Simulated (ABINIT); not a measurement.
**InS (Pnnm): changed settings of a GW run in ABINIT**

A base run on InS (Pnnm), then changed inputs.

Program: ABINIT 10.8.3. Level of theory: LDA and many-body steps on it, plane waves. Results are calculated unless marked as measured.

The database entry behind the starting cell differs from later determinations by our own check (old, unrefined inner coordinates), so it need not match the best structure at ambient conditions.

### 1. The starting structure

The structure is orthorhombic, space group Pnnm (No. 58). Conventional cell: a = 4.443 Å, b = 10.642 Å, c = 3.940 Å, α = 90.00°, β = 90.00°, γ = 90.00°. Nearest to In lie 3 S at 2.56 to 2.58 Å and 1 In at 2.80 Å. Nearest to S lie 3 In at 2.56 to 2.58 Å. Farther neighbours and most contacts between anions are not listed.

The cell and positions come from the Crystallography Open Database and are kept as given unless a step says otherwise.

### 2. Screening, 2×1×2 mesh, 116 bands, screening to 87.1 eV

This step: ABINIT 10.8.3; RPA screening on LDA, plane waves, norm-conserving pseudopotentials.

The RPA dielectric matrix is built and inverted for each q.

run.abi reads:

```
acell 3*1.0 Angstrom
rprim 
  4.443000000000 0.000000000000 0.000000000000
  0.000000000000 10.642000000000 0.000000000000
  0.000000000000 0.000000000000 3.940000000000
ntypat 2
znucl 49 16
natom 8
typat 1 1 1 1 2 2 2 2
xred 
  0.125000000000 0.121000000000 0.000000000000
  0.875000000000 0.879000000000 0.000000000000
  0.625000000000 0.379000000000 0.500000000000
  0.375000000000 0.621000000000 0.500000000000
  0.995000000000 0.355000000000 0.000000000000
  0.005000000000 0.645000000000 0.000000000000
  0.495000000000 0.145000000000 0.500000000000
  0.505000000000 0.855000000000 0.500000000000
pp_dirpath "pseudos"
pseudos "In.upf, S.upf"
ecut 33
ngkpt 2 1 2
nshiftk 1
shiftk 0 0 0
kptopt 1
chksymbreak 0
istwfk *1
occopt 1
irdwfk 1
optdriver 3
nband 116
ecuteps 3.2
inclvkb 2
awtr 1
symchi 1
indata_prefix "in"
outdata_prefix "out"
tmpdata_prefix "tmp"
```

Run with:

```console
OMP_NUM_THREADS=1 mpirun -n 8 abinit run.abi > log
```

The log of the run:

```text
.Version 10.8.3 of ABINIT. v10.8.2 released Aug 2026.

 Symmetries : space group Pn n m (# 58); Bravais oP (primitive ortho.)
[... echo of the input left out ...]
== DATASET  1 ==================================================================
-   mpi_nproc: 8, omp_nthreads: 1 (-1 if OMP is not activated)

--- !DatasetInfo
iteration_state: {dtset: 1, }
dimensions: {natom: 8, nkpt: 4, mband: 116, nsppol: 1, nspinor: 1, nspden: 1, mpw: 11398, }
cutoff_energies: {ecut:  33.0, pawecutdg:  -1.0, }
electrons: {nelect:   1.08000000E+02, charge:   0.00000000E+00, occopt:   1.00000000E+00, tsmear:   1.00000000E-02, }

 SCREENING: Calculation of the susceptibility and dielectric matrices

 Based on a program developped by R.W. Godby, V. Olevano, G. Onida, and L. Reining.
 Incorporated in ABINIT by V. Olevano, G.-M. Rignanese, and M. Torrent.
.Using double precision arithmetic ; gwpc =  8

[... cell and pseudopotentials left out ...]
--------------------------------------------------------------------------------

 ==== K-mesh for the wavefunctions ====
 Number of points in the irreducible wedge :     4
[... list of points left out ...]
 Together with  8 symmetry operations and time-reversal symmetry
 yields     4 points in the full Brillouin Zone.

 ==== Q-mesh for the screening function ====
 Number of points in the irreducible wedge :     4
[... list of points left out ...]
 Together with  8 symmetry operations and time-reversal symmetry
 yields     4 points in the full Brillouin Zone.

 setmesh: FFT mesh size selected  =    40x   80x   32
          total number of points  =       102400

 vcoul_init : cutoff-mode = AUXILIARY_FUNCTION
 q-points for optical limit:   1
     1)      0.000010    0.000020    0.000030

- screening: taking advantage of time-reversal symmetry
- Maximum band index for partially occupied states nbvw = 54
- Remaining bands to be divided among processors   nbcw = 62
- Number of bands treated by each node ~7

 Number of electrons calculated from density =  108.0000; Expected =  108.0000
 average of density, n =  0.085908
 r_s =    1.4059
 omega_plasma =   28.2730 [eV]

 calculating chi0 at frequencies [eV] :
  1    0.000000E+00    0.000000E+00
  2    0.000000E+00    2.827296E+01

--------------------------------------------------------------------------------
  q-point number  1        q = ( 0.000000, 0.000000, 0.000000) [r.l.u.]
--------------------------------------------------------------------------------
[... chi0 elements left out ...]
 For q-point:  0.000010 0.000020 0.000030
  dielectric constant =  11.0549
  dielectric constant without local fields =  12.4479

  Average fulfillment of the sum rule on Im[epsilon] for q-point    1 :     29.69  [%]
[... wings left out ...]
  q-point number  2        q = ( 0.500000, 0.000000, 0.000000) [r.l.u.]
--------------------------------------------------------------------------------
[... chi0 elements left out ...]
  Average fulfillment of the sum rule on Im[epsilon] for q-point    2 :     29.88  [%]

 [... 2 further q-points ...]
```

The job ended after 50 s (8 MPI ranks of Intel Xeon Platinum 8259CL at 2.50GHz (Skylake/Cascade Lake), shared host; peak memory 4.8 GiB).

This step gave:

| Item | Value |
| --- | --- |
| ε∞ with local fields, on this mesh, along the program's q direction | 11.05 |
| the same without local fields | 12.45 |
| plasma frequency | 28.27 eV |
| plane waves in the screening matrix | 339 |

Local fields lower ε∞ by 11 %. On a Γ-centred mesh this coarse the value itself is usually too large, while a short band sum pulls it down.

### 3. Base

The self-energy is evaluated for the states that the input lists, and the levels follow from it, in one-shot runs by the linearised quasiparticle equation.

This step: G0W0 on LDA, plane waves, norm-conserving pseudopotentials.

Changes to run.abi since step 2:

```diff
@@ -29,8 +29,17 @@
 irdwfk 1
-optdriver 3
+optdriver 4
 nband 116
+gwcalctyp 0
+ecutsigx 33
+symsigma 1
+nkptgw 2
+kptgw 
+  0.5000000000 0.0000000000 0.0000000000
+  0.0000000000 0.0000000000 0.0000000000
+bdgw 
+  53 56
+  53 56
 ecuteps 3.2
-inclvkb 2
-awtr 1
-symchi 1
+irdscr 1
+ppmodel 1
 indata_prefix "in"
```

The log of the run:

```text
.Version 10.8.3 of ABINIT. v10.8.2 released Aug 2026.

 Symmetries : space group Pn n m (# 58); Bravais oP (primitive ortho.)
[... echo of the input left out ...]
== DATASET  1 ==================================================================
-   mpi_nproc: 8, omp_nthreads: 1 (-1 if OMP is not activated)

--- !DatasetInfo
iteration_state: {dtset: 1, }
dimensions: {natom: 8, nkpt: 4, mband: 116, nsppol: 1, nspinor: 1, nspden: 1, mpw: 11398, }
cutoff_energies: {ecut:  33.0, pawecutdg:  -1.0, }
electrons: {nelect:   1.08000000E+02, charge:   0.00000000E+00, occopt:   1.00000000E+00, tsmear:   1.00000000E-02, }

 SIGMA: Calculation of the GW corrections

 Based on a program developped by R.W. Godby, V. Olevano, G. Onida, and L. Reining.
 Incorporated in ABINIT by V. Olevano, G.-M. Rignanese, and M. Torrent.
.Using double precision arithmetic ; gwpc =  8

[... cell and pseudopotentials left out ...]
--------------------------------------------------------------------------------

 ==== K-mesh for the wavefunctions ====
 Number of points in the irreducible wedge :     4
[... list of points left out ...]
 Together with  8 symmetry operations and time-reversal symmetry
 yields     4 points in the full Brillouin Zone.

 ==== Q-mesh for screening function ====
 Number of points in the irreducible wedge :     4
[... list of points left out ...]
 Together with  8 symmetry operations and time-reversal symmetry
 yields     4 points in the full Brillouin Zone.

 vcoul_init : cutoff-mode = AUXILIARY_FUNCTION
 q-points for optical limit:   1
     1)      0.000010    0.000020    0.000030
 setmesh: FFT mesh size selected  =    54x  120x   48
          total number of points  =       311040

 Number of electrons calculated from density =  108.0000; Expected =  108.0000
 average of density, n =  0.085908
 r_s =    1.4059
 omega_plasma =   28.2730 [eV]

 === KS Band Gaps ===
  >>>> For spin  1
   Minimum direct gap =   2.0515 [eV], located at k-point      :   0.5000  0.0000  0.0000
   Fundamental gap    =   1.4414 [eV], Top of valence bands at :   0.5000  0.0000  0.0000
                                       Bottom of conduction at :   0.0000  0.0000  0.0000
 SIGMA fundamental parameters:
 PLASMON POLE MODEL  1
 number of plane-waves for SigmaX                11391
 number of plane-waves for SigmaC and W            339
 number of plane-waves for wavefunctions         11391
 number of bands                                   116
 number of independent spin polarizations            1
 number of spinorial components                      1
 number of k-points in IBZ                           4
 number of q-points in IBZ                           4
 number of symmetry operations                       8
 number of k-points in BZ                            4
 number of q-points in BZ                            4
 number of frequencies for dSigma/dE                 9
 frequency step for dSigma/dE [eV]                0.25
 number of omega for Sigma on real axis              0
 max omega for Sigma on real axis  [eV]           0.00
 zcut for avoiding poles [eV]                     0.10

 EPSILON^-1 parameters (SCR file):
 dimension of the eps^-1 matrix on file            339
 dimension of the eps^-1 matrix used               339
 number of plane-waves for wavefunctions         11391
 number of bands                                   116
 number of q-points in IBZ                           4
 number of frequencies                               2
 number of real frequencies                          1
 number of imag frequencies                          1

 matrix elements of self-energy operator (all in [eV])

 Perturbative Calculation

--- !SelfEnergy_ee
iteration_state: {dtset: 1, }
kpoint     : [   0.500,    0.000,    0.000, ]
spin       : 1
KS_gap     :    2.051
QP_gap     :    2.826
Delta_QP_KS:    0.774
data: !SigmaeeData |
     Band     E0 <VxcDFT>   SigX SigC(E0)      Z dSigC/dE  Sig(E)    E-E0       E
       53   4.933 -12.794 -14.538   2.116   0.783  -0.278 -12.502   0.292   5.225
       54   4.933 -12.794 -14.538   2.116   0.783  -0.278 -12.502   0.292   5.225
       55   6.984 -12.185  -7.804  -3.038   0.794  -0.260 -11.119   1.066   8.051
       56   6.984 -12.185  -7.804  -3.038   0.794  -0.260 -11.119   1.066   8.050

--- !SelfEnergy_ee
iteration_state: {dtset: 1, }
kpoint     : [   0.000,    0.000,    0.000, ]
spin       : 1
KS_gap     :    2.113
QP_gap     :    2.961
Delta_QP_KS:    0.848
data: !SigmaeeData |
     Band     E0 <VxcDFT>   SigX SigC(E0)      Z dSigC/dE  Sig(E)    E-E0       E
       53   4.036 -13.501 -16.944   3.464   0.764  -0.308 -13.485   0.017   4.053
       54   4.261 -12.899 -14.966   2.407   0.774  -0.292 -12.636   0.263   4.525
       55   6.374 -13.127  -9.179  -2.539   0.789  -0.268 -12.016   1.112   7.486
       56   7.525 -13.428  -9.518  -2.554   0.780  -0.283 -12.371   1.057   8.582

== END DATASET(S) ==============================================================
================================================================================

 -outvars: echo values of variables after computation  --------
           etotal      0.0000000000E+00
            nband         116
             nkpt           4
          spgroup          58
 [... the other variables as echoed above ...]

 Calculation completed.
```

It took 11 s on 8 MPI ranks; peak memory 2.5 GiB; 90 s of CPU time.

This step gave:

| Property | Result |
| --- | --- |
| G0W0 gap on the points computed | 2.261 eV |
| starting gap on the mesh | 1.441 eV |
| k of the valence top | 0.5, 0, 0 |
| k of the conduction bottom | 0, 0, 0 |
| Z at the valence top | 0.783 |
| Z at the conduction bottom | 0.789 |
| least direct G0W0 gap on the computed points | 2.825 eV |

The gap on the mesh goes from 1.44 eV to 2.26 eV, a correction of +0.82 eV.

### 4. Broadening of the poles

Changes to run.abi since step 3:

```diff
@@ -44,2 +44,3 @@
 ppmodel 1
+zcut 0.01 eV
 indata_prefix "in"
```

The log of the run:

```text
.Version 10.8.3 of ABINIT. v10.8.2 released Aug 2026.

 Symmetries : space group Pn n m (# 58); Bravais oP (primitive ortho.)
[... echo of the input left out ...]
== DATASET  1 ==================================================================
-   mpi_nproc: 8, omp_nthreads: 1 (-1 if OMP is not activated)

--- !DatasetInfo
iteration_state: {dtset: 1, }
dimensions: {natom: 8, nkpt: 4, mband: 116, nsppol: 1, nspinor: 1, nspden: 1, mpw: 11398, }
cutoff_energies: {ecut:  33.0, pawecutdg:  -1.0, }
electrons: {nelect:   1.08000000E+02, charge:   0.00000000E+00, occopt:   1.00000000E+00, tsmear:   1.00000000E-02, }

 SIGMA: Calculation of the GW corrections

 Based on a program developped by R.W. Godby, V. Olevano, G. Onida, and L. Reining.
 Incorporated in ABINIT by V. Olevano, G.-M. Rignanese, and M. Torrent.
.Using double precision arithmetic ; gwpc =  8

[... cell and pseudopotentials left out ...]
--------------------------------------------------------------------------------

 ==== K-mesh for the wavefunctions ====
 Number of points in the irreducible wedge :     4
[... list of points left out ...]
 Together with  8 symmetry operations and time-reversal symmetry
 yields     4 points in the full Brillouin Zone.

 ==== Q-mesh for screening function ====
 Number of points in the irreducible wedge :     4
[... list of points left out ...]
 Together with  8 symmetry operations and time-reversal symmetry
 yields     4 points in the full Brillouin Zone.

 vcoul_init : cutoff-mode = AUXILIARY_FUNCTION
 q-points for optical limit:   1
     1)      0.000010    0.000020    0.000030
 setmesh: FFT mesh size selected  =    54x  120x   48
          total number of points  =       311040

 Number of electrons calculated from density =  108.0000; Expected =  108.0000
[...]
number of omega for Sigma on real axis              0
 max omega for Sigma on real axis  [eV]           0.00
 zcut for avoiding poles [eV]                     0.01

 EPSILON^-1 parameters (SCR file):
 dimension of the eps^-1 matrix on file            339
 dimension of the eps^-1 matrix used               339
 number of plane-waves for wavefunctions         11391
 number of bands                                   116
 number of q-points in IBZ                           4
 number of frequencies                               2
 number of real frequencies                          1
 number of imag frequencies                          1

 matrix elements of self-energy operator (all in [eV])

 Perturbative Calculation

--- !SelfEnergy_ee
iteration_state: {dtset: 1, }
kpoint     : [   0.500,    0.000,    0.000, ]
spin       : 1
KS_gap     :    2.051
QP_gap     :    2.826
Delta_QP_KS:    0.774
data: !SigmaeeData |
     Band     E0 <VxcDFT>   SigX SigC(E0)      Z dSigC/dE  Sig(E)    E-E0       E
       53   4.933 -12.794 -14.538   2.116   0.783  -0.278 -12.502   0.292   5.225
       54   4.933 -12.794 -14.538   2.116   0.783  -0.278 -12.502   0.292   5.225
       55   6.984 -12.185  -7.804  -3.038   0.794  -0.260 -11.119   1.066   8.051
[...]
--- !SelfEnergy_ee
iteration_state: {dtset: 1, }
kpoint     : [   0.000,    0.000,    0.000, ]
spin       : 1
KS_gap     :    2.113
QP_gap     :    2.961
Delta_QP_KS:    0.849
data: !SigmaeeData |
     Band     E0 <VxcDFT>   SigX SigC(E0)      Z dSigC/dE  Sig(E)    E-E0       E
[...]
55   6.374 -13.127  -9.179  -2.539   0.789  -0.268 -12.016   1.112   7.486
       56   7.525 -13.428  -9.518  -2.554   0.780  -0.283 -12.371   1.057   8.582

== END DATASET(S) ==============================================================
================================================================================

 -outvars: echo values of variables after computation  --------
           etotal      0.0000000000E+00
            nband         116
             nkpt           4
          spgroup          58
 [... the other variables as echoed above ...]

 Calculation completed.
```

Elapsed: 11 s, on 8 MPI ranks; peak memory 2.5 GiB.

Numbers from this step:

```yaml
g0w0_gap_on_the_points_computed: 2.261 eV
starting_gap_on_the_mesh: 1.441 eV
k_of_the_valence_top: 0.5, 0, 0
k_of_the_conduction_bottom: 0, 0, 0
z_at_the_valence_top: 0.783
z_at_the_conduction_bottom: 0.789
least_direct_g0w0_gap_on_the_computed_points: 2.826 eV
```

Against G0W0 in ABINIT (2×1×2 mesh, 116 bands, screening to 87.1 eV, Godby-Needs plasmon pole), the gap moves by +0.000 eV.

### 5. No symmetry in the self-energy

Changes to run.abi since step 4:

```diff
@@ -33,3 +33,3 @@
 ecutsigx 33
-symsigma 1
+symsigma 0
 nkptgw 2
@@ -44,3 +44,2 @@
 ppmodel 1
-zcut 0.01 eV
 indata_prefix "in"
```

The log of the run:

```text
.Version 10.8.3 of ABINIT. v10.8.2 released Aug 2026.

 Symmetries : space group Pn n m (# 58); Bravais oP (primitive ortho.)
[... echo of the input left out ...]
== DATASET  1 ==================================================================
-   mpi_nproc: 8, omp_nthreads: 1 (-1 if OMP is not activated)

--- !DatasetInfo
iteration_state: {dtset: 1, }
dimensions: {natom: 8, nkpt: 4, mband: 116, nsppol: 1, nspinor: 1, nspden: 1, mpw: 11398, }
cutoff_energies: {ecut:  33.0, pawecutdg:  -1.0, }
[...]
Band     E0 <VxcDFT>   SigX SigC(E0)      Z dSigC/dE  Sig(E)    E-E0       E
[...]
55   6.374 -13.127  -9.179  -2.539   0.789  -0.268 -12.016   1.112   7.486
       56   7.525 -13.428  -9.518  -2.554   0.780  -0.283 -12.371   1.057   8.582

== END DATASET(S) ==============================================================
================================================================================

 -outvars: echo values of variables after computation  --------
           etotal      0.0000000000E+00
            nband         116
             nkpt           4
          spgroup          58
 [... the other variables as echoed above ...]

 Calculation completed.
```

Run time: 12 s. Hardware: 8 MPI ranks; peak memory 2.3 GiB.

This step gave:

| Quantity | Value |
| --- | --- |
| G0W0 gap on the points computed | 2.261 eV |
| starting gap on the mesh | 1.441 eV |
| k of the valence top | 0.5, 0, 0 |
| k of the conduction bottom | 0, 0, 0 |
| least direct G0W0 gap on the computed points | 2.825 eV |

Against G0W0 in ABINIT (2×1×2 mesh, 116 bands, screening to 87.1 eV, Godby-Needs plasmon pole), the gap moves by +0.000 eV.

[end of part 1 of 2]

[Paths, hosts, dates, memory and timing lines, banners, echoed tables and standing remarks are left out of the program output.]

[Logs are printed without paths, hosts, clocks, repeated set-up lines and the standing remarks that a program may print on its own settings, such as how far it seeks lower states.]

[Runs of the session that timed out or met a known fault of the program may be left out.]

[Hosts, paths, dates, database ids (printed as entryN), source tags and the programs' standing remarks are cut or masked in the printed files.]

[G0W0 gaps are taken among the corrected bands and points alone; a level outside them can change the order at an edge.]

[Where the unnamed code stands beside ABINIT at settings called matched, ABINIT's density can come from a denser mesh and the files from another edition; pairs whose starting gaps differed by over 0.03 eV were left out, so agreement reads better than it is.]
